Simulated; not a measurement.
**GaAs (F-43m): modes against biaxial strain in the (001) plane**

Aim: how do the optical modes of GaAs (F-43m) shift and split under this strain?

Main program and level: unnamed code; DFT PBE, scalar-relativistic, plane waves, PAW; PAW set soft_1.

## Step 1: The structure

The structure is cubic, space group F-43m (No. 216). Conventional cell: a = 5.654 Å, b = 5.654 Å, c = 5.654 Å, α = 90.00°, β = 90.00°, γ = 90.00°. Nearest to Ga lie 4 As at 2.45 Å. Nearest to As lie 4 Ga at 2.45 Å. Farther neighbours are not listed.

## Step 2: Bringing the structure to rest

The cell and atoms are relaxed, since residual forces and stress would shift the frequencies.

The input, input.yaml:

```yaml
crystal:
  lattice:
    - [0.0, 2.82685, 2.82685]
    - [2.82685, 0.0, 2.82685]
    - [2.82685, 2.82685, 0.0]
  atoms:
    - { symbol: Ga, position: [0.0, 0.0, 0.0] }
    - { symbol: As, position: [0.75, 0.75, 0.75] }
kpoints:
  mp_grid: { grid: [12, 12, 12] }
hamiltonian:
  xc: pbe
  pseudopotentials: { kind: paw, paw: { folder: soft_1 } }
scf:
  occupations: { method: gaussian, width: 0.02 }
output:
  forces: true
  stress: true
  eigenvalues: true
relax:
  adjacent_minimum: "off"
  f_tol: 0.005
  max_steps: 80
  cell: { stress_tol: 0.05 }
```

Run with:

```sh
$ dft run input.yaml --threads 4 --pin off --max-ram 10240MiB --backend cpu --events-out ev --progress --plain --runs-dir out
```

Numbers of over 12 decimals in the logs are rounded to 6 here.

Log:

```text
Engine: dft, aarch64-unknown-linux-gnu
Pseudopotentials: kind: paw
Pseudopotential: Ga, paw, valence charge 13, recommended cutoff 420 eV (normal), soft_1/Ga.paw
Pseudopotential: As, paw, valence charge 15, recommended cutoff 420 eV (normal), soft_1/As.paw
Functional definition: PBE
  parameter kappa = 0.804
  parameter beta = 0.066725
  exchange = pbe_x(kappa = kappa, mu = beta*pi^2/3)
  correlation = pbe_c(beta = beta)
Crystal: 2 atoms, lattice volume = 45.179 Å³
Basis set: ecut = 420 eV, 893 PW (Γ), exchange–correlation on 54×54×54 points (8 copies of the dense FFT grid, shifted against one another)
Bands: 18, of which v1, the nominal top of the filled ones, is band 14 counted from 1 (13 counted from 0)
Symmetry: 24 space group operations
Space group: F-43m (ITA 216), of the structure as read, at distance tolerance 3.6e-5 Å
k-points: 72 of 1728 (time reversal used)
Non-local potential: Ga, projectors of the file, l = 0: 2, l = 1: 2, l = 2: 3, l = 3: 1
Non-local potential: As, projectors of the file, l = 0: 2, l = 1: 2, l = 2: 3, l = 3: 1
PAW form: soft (Blöchl's): semilocal exchange-correlation on the pseudo side does not see the compensation charge
PAW one-centre angular grid: Ga, 590 points (default); XC on 64 Gauss nodes
PAW one-centre angular grid: As, 590 points (default); XC on 64 Gauss nodes
Initial density: superposition of atomic densities (chi_scale 0.1, normalization cell, long waves kept (reshape's long-wave potential 0.00 eV rms))
Initial wavefunctions: pseudopotential atomic-orbital guess
Functional: x = pbe(κ = 0.804, μ = 0.219515), c = pbe(β = 0.066725)
SCF iter   1: F=—  HF=-8639.935733 eV  |F-HF|=—  |Δ(HF+E_count)|=         —  Δρ=4.37e-2  dr2=4.80e-1  ethr=3.10e-3  ⟨swp⟩=6.0  Hψ=6211  notcnv=0
preconditioner: auto → none  [insulator: Δε(μ)=0.521 eV  Ē_g=15.729 eV  σ=0.020 eV  W_gap=1.00  n_scr=14 (ndim 8)  ℏωp=23.4 eV  f_vac=0.001  D(μ)=0.00/eV (n_scr^D=0)  ε∞_Penn≈3.2]
SCF iter   2: F=—  HF=-8639.864176 eV  |F-HF|=—  |Δ(HF+E_count)|=   7.16e-2  Δρ=1.87e-2  dr2=8.86e-2  ethr=1.72e-3  ⟨swp⟩=2.0  Hψ=2160  notcnv=0
SCF iter   3: F=—  HF=-8639.858655 eV  |F-HF|=—  |Δ(HF+E_count)|=   5.52e-3  Δρ=6.01e-3  dr2=9.40e-3  ethr=3.16e-4  ⟨swp⟩=2.1  Hψ=2252  notcnv=0
SCF iter   4: F=—  HF=-8639.850855 eV  |F-HF|=—  |Δ(HF+E_count)|=   7.80e-3  Δρ=9.09e-4  dr2=1.30e-4  ethr=3.36e-5  ⟨swp⟩=2.7  Hψ=2306  notcnv=0
SCF iter   5: F=—  HF=-8639.850944 eV  |F-HF|=—  |Δ(HF+E_count)|=   8.85e-5  Δρ=2.39e-4  dr2=1.88e-5  ethr=4.63e-7  ⟨swp⟩=2.0  Hψ=2304  notcnv=0
SCF iter   6: F=—  HF=-8639.850943 eV  |F-HF|=—  |Δ(HF+E_count)|=   4.78e-7  Δρ=6.93e-5  dr2=1.19e-6  ethr=6.73e-8  ⟨swp⟩=2.0  Hψ=2304  notcnv=0
SCF iter   7: F=-8639.850943 eV  HF=-8639.850943 eV  |F-HF|=2.23e-8  |Δ(HF+E_count)|=   1.64e-7  Δρ=1.07e-5  dr2=3.55e-8  ethr=3.57e-10  ⟨swp⟩=6.3  Hψ=6711  notcnv=0
SCF 1 converged in 7 iterations: F = -8639.850943 eV  dr2 = 3.55e-8
  greatest PAW one-centre occupation: 0.999 electrons in one spin orbital (limit 2), on the As atom at site 1 (counted from 0), in its partial waves of l = 2
relax step   1: F+E_penalty+E_count = -8639.85094345 eV  Δ(F+E_penalty+E_count) = +0.000e0 eV  max|allowed force component| = 3.036e-18 eV/Å  Δτ_max = 0.0000 Å  P = +3.313 GPa  Ω = 45.179 Å³  (7 SCF iters, dr2 threshold 1.00e-7 eV, accepted)
Crystal: 2 atoms, lattice volume = 46.959 Å³
Basis set: ecut = 420 eV, 941 PW (Γ), exchange–correlation on 54×54×54 points (8 copies of the dense FFT grid, shifted against one another)
Initial density: handed on by an earlier stage of this run
Initial wavefunctions: those handed on with the density
iter 1 solved again at ethr=4.81e-6 eV; its pass at ethr=3.10e-3 eV (dr2=1.35e-3 eV) is discarded
SCF iter   1: F=—  HF=-8639.871806 eV  |F-HF|=—  |Δ(HF+E_count)|=         —  Δρ=1.65e-3  dr2=1.33e-3  ethr=4.81e-6  ⟨swp⟩=2.0  Hψ=8826  notcnv=0
preconditioner: auto → none  [insulator: Δε(μ)=0.236 eV  Ē_g=15.274 eV  σ=0.020 eV  W_gap=1.00  n_scr=14 (ndim 8)  ℏωp=23.0 eV  f_vac=0.101  D(μ)=0.00/eV (n_scr^D=0)  ε∞_Penn≈3.3]
SCF iter   2: F=—  HF=-8639.871809 eV  |F-HF|=—  |Δ(HF+E_count)|=   3.16e-6  Δρ=7.07e-4  dr2=2.27e-4  ethr=4.73e-6  ⟨swp⟩=2.0  Hψ=1944  notcnv=0
SCF iter   3: F=—  HF=-8639.871881 eV  |F-HF|=—  |Δ(HF+E_count)|=   7.25e-5  Δρ=2.23e-4  dr2=1.43e-5  ethr=8.12e-7  ⟨swp⟩=2.3  Hψ=2287  notcnv=0
SCF iter   4: F=—  HF=-8639.871868 eV  |F-HF|=—  |Δ(HF+E_count)|=   1.32e-5  Δρ=5.43e-5  dr2=9.56e-7  ethr=5.10e-8  ⟨swp⟩=2.0  Hψ=2304  notcnv=0
SCF iter   5: F=-8639.871869 eV  HF=-8639.871869 eV  |F-HF|=1.47e-7  |Δ(HF+E_count)|=   1.09e-6  Δρ=1.85e-5  dr2=1.89e-7  ethr=7.14e-10  ⟨swp⟩=6.9  Hψ=6763  notcnv=0
SCF 2 converged in 5 iterations: F = -8639.871869 eV  dr2 = 1.89e-7
relax step   2: F+E_penalty+E_count = -8639.87186905 eV  Δ(F+E_penalty+E_count) = -2.093e-2 eV  max|allowed force component| = 6.849e-18 eV/Å  Δτ_max = 0.0000 Å  P = +0.617 GPa  Ω = 46.959 Å³  energy of the carried Pulay correction = -3.656e-4 eV  (5 SCF iters, dr2 threshold 2.00e-7 eV, accepted)
Crystal: 2 atoms, lattice volume = 47.386 Å³
iter 1 solved again at ethr=2.53e-7 eV; its pass at ethr=3.10e-3 eV (dr2=7.08e-5 eV) is discarded
SCF iter   1: F=—  HF=-8639.872669 eV  |F-HF|=—  |Δ(HF+E_count)|=         —  Δρ=3.91e-4  dr2=7.26e-5  ethr=2.53e-7  ⟨swp⟩=3.3  Hψ=8569  notcnv=0
preconditioner: auto → none  [insulator: Δε(μ)=0.168 eV  Ē_g=15.247 eV  σ=0.020 eV  W_gap=1.00  n_scr=14 (ndim 8)  ℏωp=22.9 eV  f_vac=0.097  D(μ)=0.00/eV (n_scr^D=0)  ε∞_Penn≈3.3]
SCF iter   2: F=—  HF=-8639.872667 eV  |F-HF|=—  |Δ(HF+E_count)|=   1.79e-6  Δρ=1.64e-4  dr2=1.25e-5  ethr=2.53e-7  ⟨swp⟩=2.0  Hψ=1944  notcnv=0
SCF iter   3: F=—  HF=-8639.872672 eV  |F-HF|=—  |Δ(HF+E_count)|=   4.78e-6  Δρ=6.26e-5  dr2=1.20e-6  ethr=4.45e-8  ⟨swp⟩=2.0  Hψ=1945  notcnv=0
SCF iter   4: F=-8639.872671 eV  HF=-8639.872671 eV  |F-HF|=5.31e-8  |Δ(HF+E_count)|=   7.40e-7  Δρ=1.34e-5  dr2=5.98e-8  ethr=7.14e-10  ⟨swp⟩=7.0  Hψ=7100  notcnv=0
SCF 3 converged in 4 iterations: F = -8639.872671 eV  dr2 = 5.98e-8
relax step   3: F+E_penalty+E_count = -8639.87267127 eV  Δ(F+E_penalty+E_count) = -8.022e-4 eV  max|allowed force component| = 9.722e-18 eV/Å  Δτ_max = 0.0000 Å  P = +0.052 GPa  Ω = 47.386 Å³  energy of the carried Pulay correction = -4.512e-4 eV  (4 SCF iters, dr2 threshold 2.00e-7 eV, accepted)
[...]
relax step   4: F+E_penalty+E_count = -8639.87267006 eV  Δ(F+E_penalty+E_count) = +1.208e-6 eV  max|allowed force component| = 6.252e-18 eV/Å  Δτ_max = 0.0000 Å  P = +0.001 GPa  Ω = 47.426 Å³  energy of the carried Pulay correction = -4.592e-4 eV  (4 SCF iters, dr2 threshold 6.82e-9 eV, accepted)
Basis set: ecut = 420 eV, 941 PW (Γ), exchange–correlation on 60×60×60 points (8 copies of the dense FFT grid, shifted against one another)
Initial wavefunctions: pseudopotential atomic-orbital guess (no wavefunctions were taken with the density)
iter 1 solved again at ethr=3.91e-7 eV; its pass at ethr=3.10e-3 eV (dr2=1.10e-4 eV) is discarded
SCF iter   1: F=—  HF=-8639.871148 eV  |F-HF|=—  |Δ(HF+E_count)|=         —  Δρ=3.97e-4  dr2=2.34e-6  ethr=3.91e-7  ⟨swp⟩=3.0  Hψ=9292  notcnv=0
preconditioner: auto → none  [insulator: Δε(μ)=0.162 eV  Ē_g=15.249 eV  σ=0.020 eV  W_gap=1.00  n_scr=14 (ndim 8)  ℏωp=22.9 eV  f_vac=0.093  D(μ)=0.00/eV (n_scr^D=0)  ε∞_Penn≈3.3]
SCF iter   2: F=—  HF=-8639.872645 eV  |F-HF|=—  |Δ(HF+E_count)|=   1.50e-3  Δρ=2.02e-4  dr2=8.57e-7  ethr=8.37e-9  ⟨swp⟩=2.0  Hψ=1950  notcnv=0
SCF iter   3: F=—  HF=-8639.873107 eV  |F-HF|=—  |Δ(HF+E_count)|=   4.61e-4  Δρ=4.37e-5  dr2=1.35e-7  ethr=3.06e-9  ⟨swp⟩=2.0  Hψ=1944  notcnv=0
SCF iter   4: F=—  HF=-8639.873128 eV  |F-HF|=—  |Δ(HF+E_count)|=   2.14e-5  Δρ=8.57e-6  dr2=7.49e-9  ethr=4.84e-10  ⟨swp⟩=2.0  Hψ=1944  notcnv=0
SCF iter   5: F=—  HF=-8639.873129 eV  |F-HF|=—  |Δ(HF+E_count)|=   6.12e-7  Δρ=9.84e-7  dr2=2.31e-10  ethr=2.67e-11  ⟨swp⟩=2.0  Hψ=1944  notcnv=0
SCF iter   6: F=-8639.873129 eV  HF=-8639.873129 eV  |F-HF|=5.82e-11  |Δ(HF+E_count)|=   6.20e-9  Δρ=1.98e-7  dr2=1.50e-11  ethr=1.00e-12  ⟨swp⟩=4.0  Hψ=6113  notcnv=0
SCF 5 converged in 6 iterations: F = -8639.873129 eV  dr2 = 1.50e-11
relax step   5: F+E_penalty+E_count = -8639.87312884 eV  Δ(F+E_penalty+E_count) = -4.588e-4 eV  max|allowed force component| = 5.999e-18 eV/Å  Δτ_max = 0.0000 Å  P = +0.001 GPa  Ω = 47.426 Å³  stress off target by 8.44e-4 GPa  SCF on the basis re-selected at this cell (its energy is not comparable with the rows above)  (6 SCF iters)
basis re-selected at this cell: Δ(F+E_penalty+E_count) = -4.588e-4 eV, ΔP = -0.000 GPa vs the last step (what re-selecting the basis moved, of the pressure what is left beyond the Pulay correction that the steps carried, after the strain that the cell walked since its last selection, with what the two solves' SCF thresholds leave and, on support functions, any second-order correction that the steps lacked; it is no measure of the basis error at this ecutwfc). The dense FFT grid was sized anew with the basis: this SCF ran on 30×30×30 points, the steps before it on 27×27×27, so part of this shift can come from that change (see relax.cell in the input reference). [rest of the remark cut]
SCF converged after 6 iterations
Free energy (F): -8639.873129 eV
Harris-Foulkes:  -8639.873129 eV  (|F-HF|=5.82e-11)
Internal energy: -8639.873129 eV  (E = F + TS)
E sigma→0 (E₀):  -8639.873129 eV
Fermi energy:    7.374947 eV
--- Per-component energies (eV) ---
  E_band       = -334.453539
  E_kinetic    = 208.616798
  E_local      = -3728.552016  (includes V_loc(G=0)·N_el)
  E_nonlocal   = -486.473316
  E_hartree    = 2159.992185
  E_xc         = -133.350006
  E_vxc        = -129.210229  (∫ρ·V_xc dr)
  E_paw        = -4004.680577  (= ΣΔE_a)
  E_vpaw       = -518.818861  (= ΣTr[D̂ρ^β])
  E_aug_tail   = -0.000233  (compensation charges beyond the density's cutoff)
  E_ewald      = -2655.425963
  E_smearing   = -0.000000  (= −TS)
  E_closure    = 0.000000  (closes the sum)
  Σ components = -8639.873129   (vs F -8639.873129, Δ=0.00e0)
--- Forces (eV/Å), atoms counted from 1 ---
  atom   1  Ga    -0.00000000    -0.00000000    -0.00000000
  atom   2  As     0.00000000    -0.00000000    -0.00000000
  max |Σ_I F_I| component: 1.23e-17 eV/Å
--- Stress (GPa, compression-positive) ---
        0.000844      -0.000000      -0.000000
       -0.000000       0.000844       0.000000
       -0.000000       0.000000       0.000844
  P = ⅓ Tr σ = 0.0008 GPa (0.008 kbar)
--- Band table (eV; the first three rows and the last of 72) ---
  k-point 0: bands = [... 10 lower, -5.0960, 7.2929, 7.2929, 7.2929, 7.4543, 11.0194, 11.0194, 11.0194]
  k-point 1: bands = [... 10 lower, -5.0199, 6.0126, 7.1884, 7.1884, 8.4032, 11.1447, 11.1773, 11.1773]
  k-point 2: bands = [... 10 lower, -4.7982, 4.5938, 6.9405, 6.9405, 8.7317, 11.5350, 11.5350, 11.8328]
  k-point 71: bands = [... 10 lower, -2.7578, 0.8730, 3.9856, 4.1772, 11.6894, 11.9908, 12.5541, 13.3222]
--- Relaxed structure (4 steps of the walk, 4 accepted, 1 SCFs on fresh bases) ---
  F+E_penalty+E_count = -8639.87312884 eV   max|allowed force component| = 5.999e-18 eV/Å   (the final SCF, on the basis selected at the relaxed cell)
  cell:  # Å, volume = 47.4256 Å³
    - [0, 2.872947, 2.872947]
    - [2.872947, 0, 2.872947]
    - [2.872947, 2.872947, 0]
  atoms:
    - { symbol: Ga, position: [0, 0, 0] }
    - { symbol: As, position: [0.750000, 0.750000, 0.750000] }
```

Run time: 6.9 s. Hardware: 4 threads of Arm Neoverse V2, shared host; peak memory 0.43 GiB.

Relaxation path:

| step | energy less that of the first step (eV) | largest force component (eV/Å) | pressure (GPa) | volume (Å³) |
| --- | --- | --- | --- | --- |
| 1 | 0.0000 | 0.0000 | 3.31 | 45.18 |
| 2 | -0.0209 | 0.0000 | 0.62 | 46.96 |
| 3 | -0.0217 | 0.0000 | 0.05 | 47.39 |
| 4 | -0.0217 | 0.0000 | 0.00 | 47.43 |
| 5* | -0.0222 | 0.0000 | 0.00 | 47.43 |

Relaxation steps marked * repeat the geometry before them on a plane-wave basis chosen anew for their cell, so energy and pressure can jump there.

Forces are held to the 24 operations that the run works with; a distortion that breaks them can't arise in this run.

```
conventional cell, symmetrised  before  after  change
                         a (Å)   5.654  5.746  +1.6 %
                         b (Å)   5.654  5.746  +1.6 %
                         c (Å)   5.654  5.746  +1.6 %
              volume (Å³/atom)   22.59  23.71  +5.0 %
```

The relaxed structure:

```
Ga As
1.0
     0.00000    2.87295    2.87295
     2.87295    0.00000    2.87295
     2.87295    2.87295    0.00000
Ga As
1 1
Direct
  0.00000 0.00000 0.00000
  0.75000 0.75000 0.75000
```

Numbers from this step:

```yaml
pressure: 8.44e-4 GPa
gap_on_the_k_mesh: 0.1614 eV
volume_per_atom: 23.71 Å³
```

In this step the volume went from 22.59 to 23.71 Å³/atom.

## Step 3: Tight relaxation

Phonons need small forces and stress, so the relaxation is finished with tight tolerances on 12×12×12 k points.

input.yaml, the sections that differ from step 2:

```yaml
crystal:
  lattice:
    - [0.0, 2.8729472222, 2.8729472222]
    - [2.8729472222, 0.0, 2.8729472222]
    - [2.8729472222, 2.8729472222, 0.0]
  atoms:
    - { symbol: Ga, position: [0.0, 0.0, 0.0] }
    - { symbol: As, position: [0.75, 0.75, 0.75] }
relax:
  adjacent_minimum: "off"
  f_tol: 0.001
  max_steps: 60
  cell: { stress_tol: 0.01 }
# kpoints, hamiltonian, scf, output: as in step 2
```

Log:

```text
[...]
Crystal: 2 atoms, lattice volume = 47.426 Å³
Basis set: ecut = 420 eV, 941 PW (Γ), exchange–correlation on 60×60×60 points (8 copies of the dense FFT grid, shifted against one another)
Bands: 18, of which v1, the nominal top of the filled ones, is band 14 counted from 1 (13 counted from 0)
Symmetry: 24 space group operations
[...]
k-points: 72 of 1728 (time reversal used)
[...]
k-point 71: bands = [... 10 lower, -2.7578, 0.8730, 3.9856, 4.1772, 11.6894, 11.9908, 12.5541, 13.3222]
--- Relaxed structure (1 steps of the walk, 1 accepted, 1 SCFs on fresh bases) ---
[...]
cell:  # Å, volume = 47.4256 Å³
    - [0.0, 2.8729472222, 2.8729472222]
    - [2.8729472222, 0.0, 2.8729472222]
    - [2.8729472222, 2.8729472222, 0.0]
  atoms:
    - { symbol: Ga, position: [0.0, 0.0, 0.0] }
    - { symbol: As, position: [0.75, 0.75, 0.75] }
[key lines of the parts left out:]
SCF converged after 6 iterations
Free energy (F): -8639.873129 eV
Fermi energy:    7.374945 eV
P = ⅓ Tr σ = 0.0009 GPa (0.009 kbar)
```

Elapsed: 3.2 s, on 4 threads; peak memory 0.41 GiB.

Little changed from the start: no atom moved by 0.005 Å and no cell edge by 0.1 %.

This step gave:

* pressure: 8.54e-4 GPa

The forces vanish by symmetry and the pressure is 0.001 GPa, within the tolerances set. The cell now holds 23.71 Å³/atom.

## Step 4: Modes at rest

The force constants come from the linear response of the density to a displacement.

The modes at rest are the reference of the series.

Changes to input.yaml since step 3:

```diff
@@ -16,9 +16,4 @@
 output:
-  forces: true
-  stress: true
   eigenvalues: true
-relax:
-  adjacent_minimum: "off"
-  f_tol: 0.001
-  max_steps: 60
-  cell: { stress_tol: 0.01 }
+phonons:
+  method: dfpt
```

Log:

```text
zone centre: on kpoints.mp_grid the ground state, and the responses unless they are solved on pairs of k-points, stand on 163 of the mesh's 1728 k-points, reduced under 8 symmetry operations, with k and −k counted as one. Each operation leaves every solved displacement unchanged or reverses it
[...]
Crystal: 2 atoms, lattice volume = 47.426 Å³
Basis set: ecut = 420 eV, 941 PW (Γ), exchange–correlation on 60×60×60 points (8 copies of the dense FFT grid, shifted against one another)
Bands: 18, of which v1, the nominal top of the filled ones, is band 14 counted from 1 (13 counted from 0)
Symmetry: 24 space group operations
k-points: 163 of 1728 (irreducible under 8 space group operations, time reversal used)
[...]
SCF iter   1: F=—  HF=-8639.954971 eV  |F-HF|=—  |Δ(HF+E_count)|=         —  Δρ=4.21e-2  dr2=4.61e-1  ethr=3.10e-3  ⟨swp⟩=6.0  Hψ=13924  notcnv=0
[...]
SCF iter  10: F=-8639.873129 eV  HF=-8639.873129 eV  |F-HF|=0.00e0  |Δ(HF+E_count)|=  4.09e-10  Δρ=1.29e-8  dr2=5.33e-14  ethr=1.00e-12  ⟨swp⟩=6.0  Hψ=13200  notcnv=0
SCF 1 converged in 10 iterations: F = -8639.873129 eV  dr2 = 5.33e-14
[...]
DFPT response loops at Γ: preconditioner auto → none (the input reference at scf.mixing.eps_inf says where Resta's filter doesn't serve); β = 0.50; Broyden in place of MSR1
SCF converged after 10 iterations
Free energy (F): -8639.873129 eV
[...]
Internal energy: -8639.873129 eV  (E = F + TS)
E sigma→0 (E₀):  -8639.873129 eV
Fermi energy:    7.374945 eV
[...]
--- Band table (eV; the first three rows and the last of 163) ---
  k-point 0: bands = [... 10 lower, -5.0960, 7.2929, 7.2929, 7.2929, 7.4543, 11.0194, 11.0194, 11.0194]
  k-point 1: bands = [... 10 lower, -5.0199, 6.0126, 7.1884, 7.1884, 8.4032, 11.1447, 11.1773, 11.1773]
  k-point 2: bands = [... 10 lower, -4.7982, 4.5938, 6.9405, 6.9405, 8.7317, 11.5350, 11.5350, 11.8328]
  k-point 162: bands = [... 10 lower, -2.7578, 0.8730, 3.9856, 4.1772, 11.6894, 11.9908, 12.5541, 13.3222]
--- Phonons (Γ-DFPT): 2 representative perturbations + reference, on 163 of 1728 k-points (Σ response iterations 6) ---
  k mesh reduced under 8 symmetry operations, with k and −k counted as one. Each operation leaves every solved displacement unchanged or reverses it
  ASR residual: 1.260e-5 → 0.000e0 eV/Å²; symmetrization residual: 1.358e-6 eV/Å²
  ASR residual per site (eV/Å²): 4.40e-6 1.26e-5
  Γ frequencies (cm⁻¹): 0.00 0.00 0.00 251.90 251.90 251.90
  non-analytic LO–TO correction: not included (Born effective charges unavailable; polar crystals: no LO–TO splitting at Γ)
```

Wall time 11 s (4 threads); peak memory 0.72 GiB; 41 s of CPU time.

Reading the cycles: dr2 is the Hartree energy of the density residual (eV), the measure of convergence; HF is the Harris–Foulkes estimate of the energy, which meets the free energy F at convergence.

This step gave:

- sum-rule residual before enforcement: 1.26e-5 eV/Å²
- point group: -43m
- highest optical mode at the zone centre (no LO-TO term): 251.9 cm⁻¹
- lowest optical zone-centre mode: 251.9 cm⁻¹

Without the LO-TO term. Patterns of degenerate modes are one choice out of their space. The modes at Γ (shares of kinetic energy by element, %):

```
mode  frequency (cm⁻¹)  symmetry  Ga %  As %
   1               0.0  acoustic    48    52
   2               0.0  acoustic    48    52
   3               0.0  acoustic    48    52
   4             251.9        T2    52    48
   5             251.9        T2    52    48
   6             251.9        T2    52    48
```

Displacements in mode 5 (251.9 cm⁻¹), the largest set to 1:
```
Ga1  0.00  1.00  0.00
As2  0.00 -0.93  0.00
```

Before it was imposed, the acoustic sum rule was missed by 1.3e-5 eV/Å². Small misses are needed for a sound result but don't prove that mesh and cutoff are converged. The lowest optical mode is real, 252 cm⁻¹.

[end of part 1 of 2]

[Logs are printed without paths, hosts, clocks, repeated set-up lines and the standing remarks that a program may print on its own settings, such as how far it seeks lower states.]

[Hosts, paths, dates, database ids (printed as entryN), source tags and the programs' standing remarks are cut or masked in the printed files.]
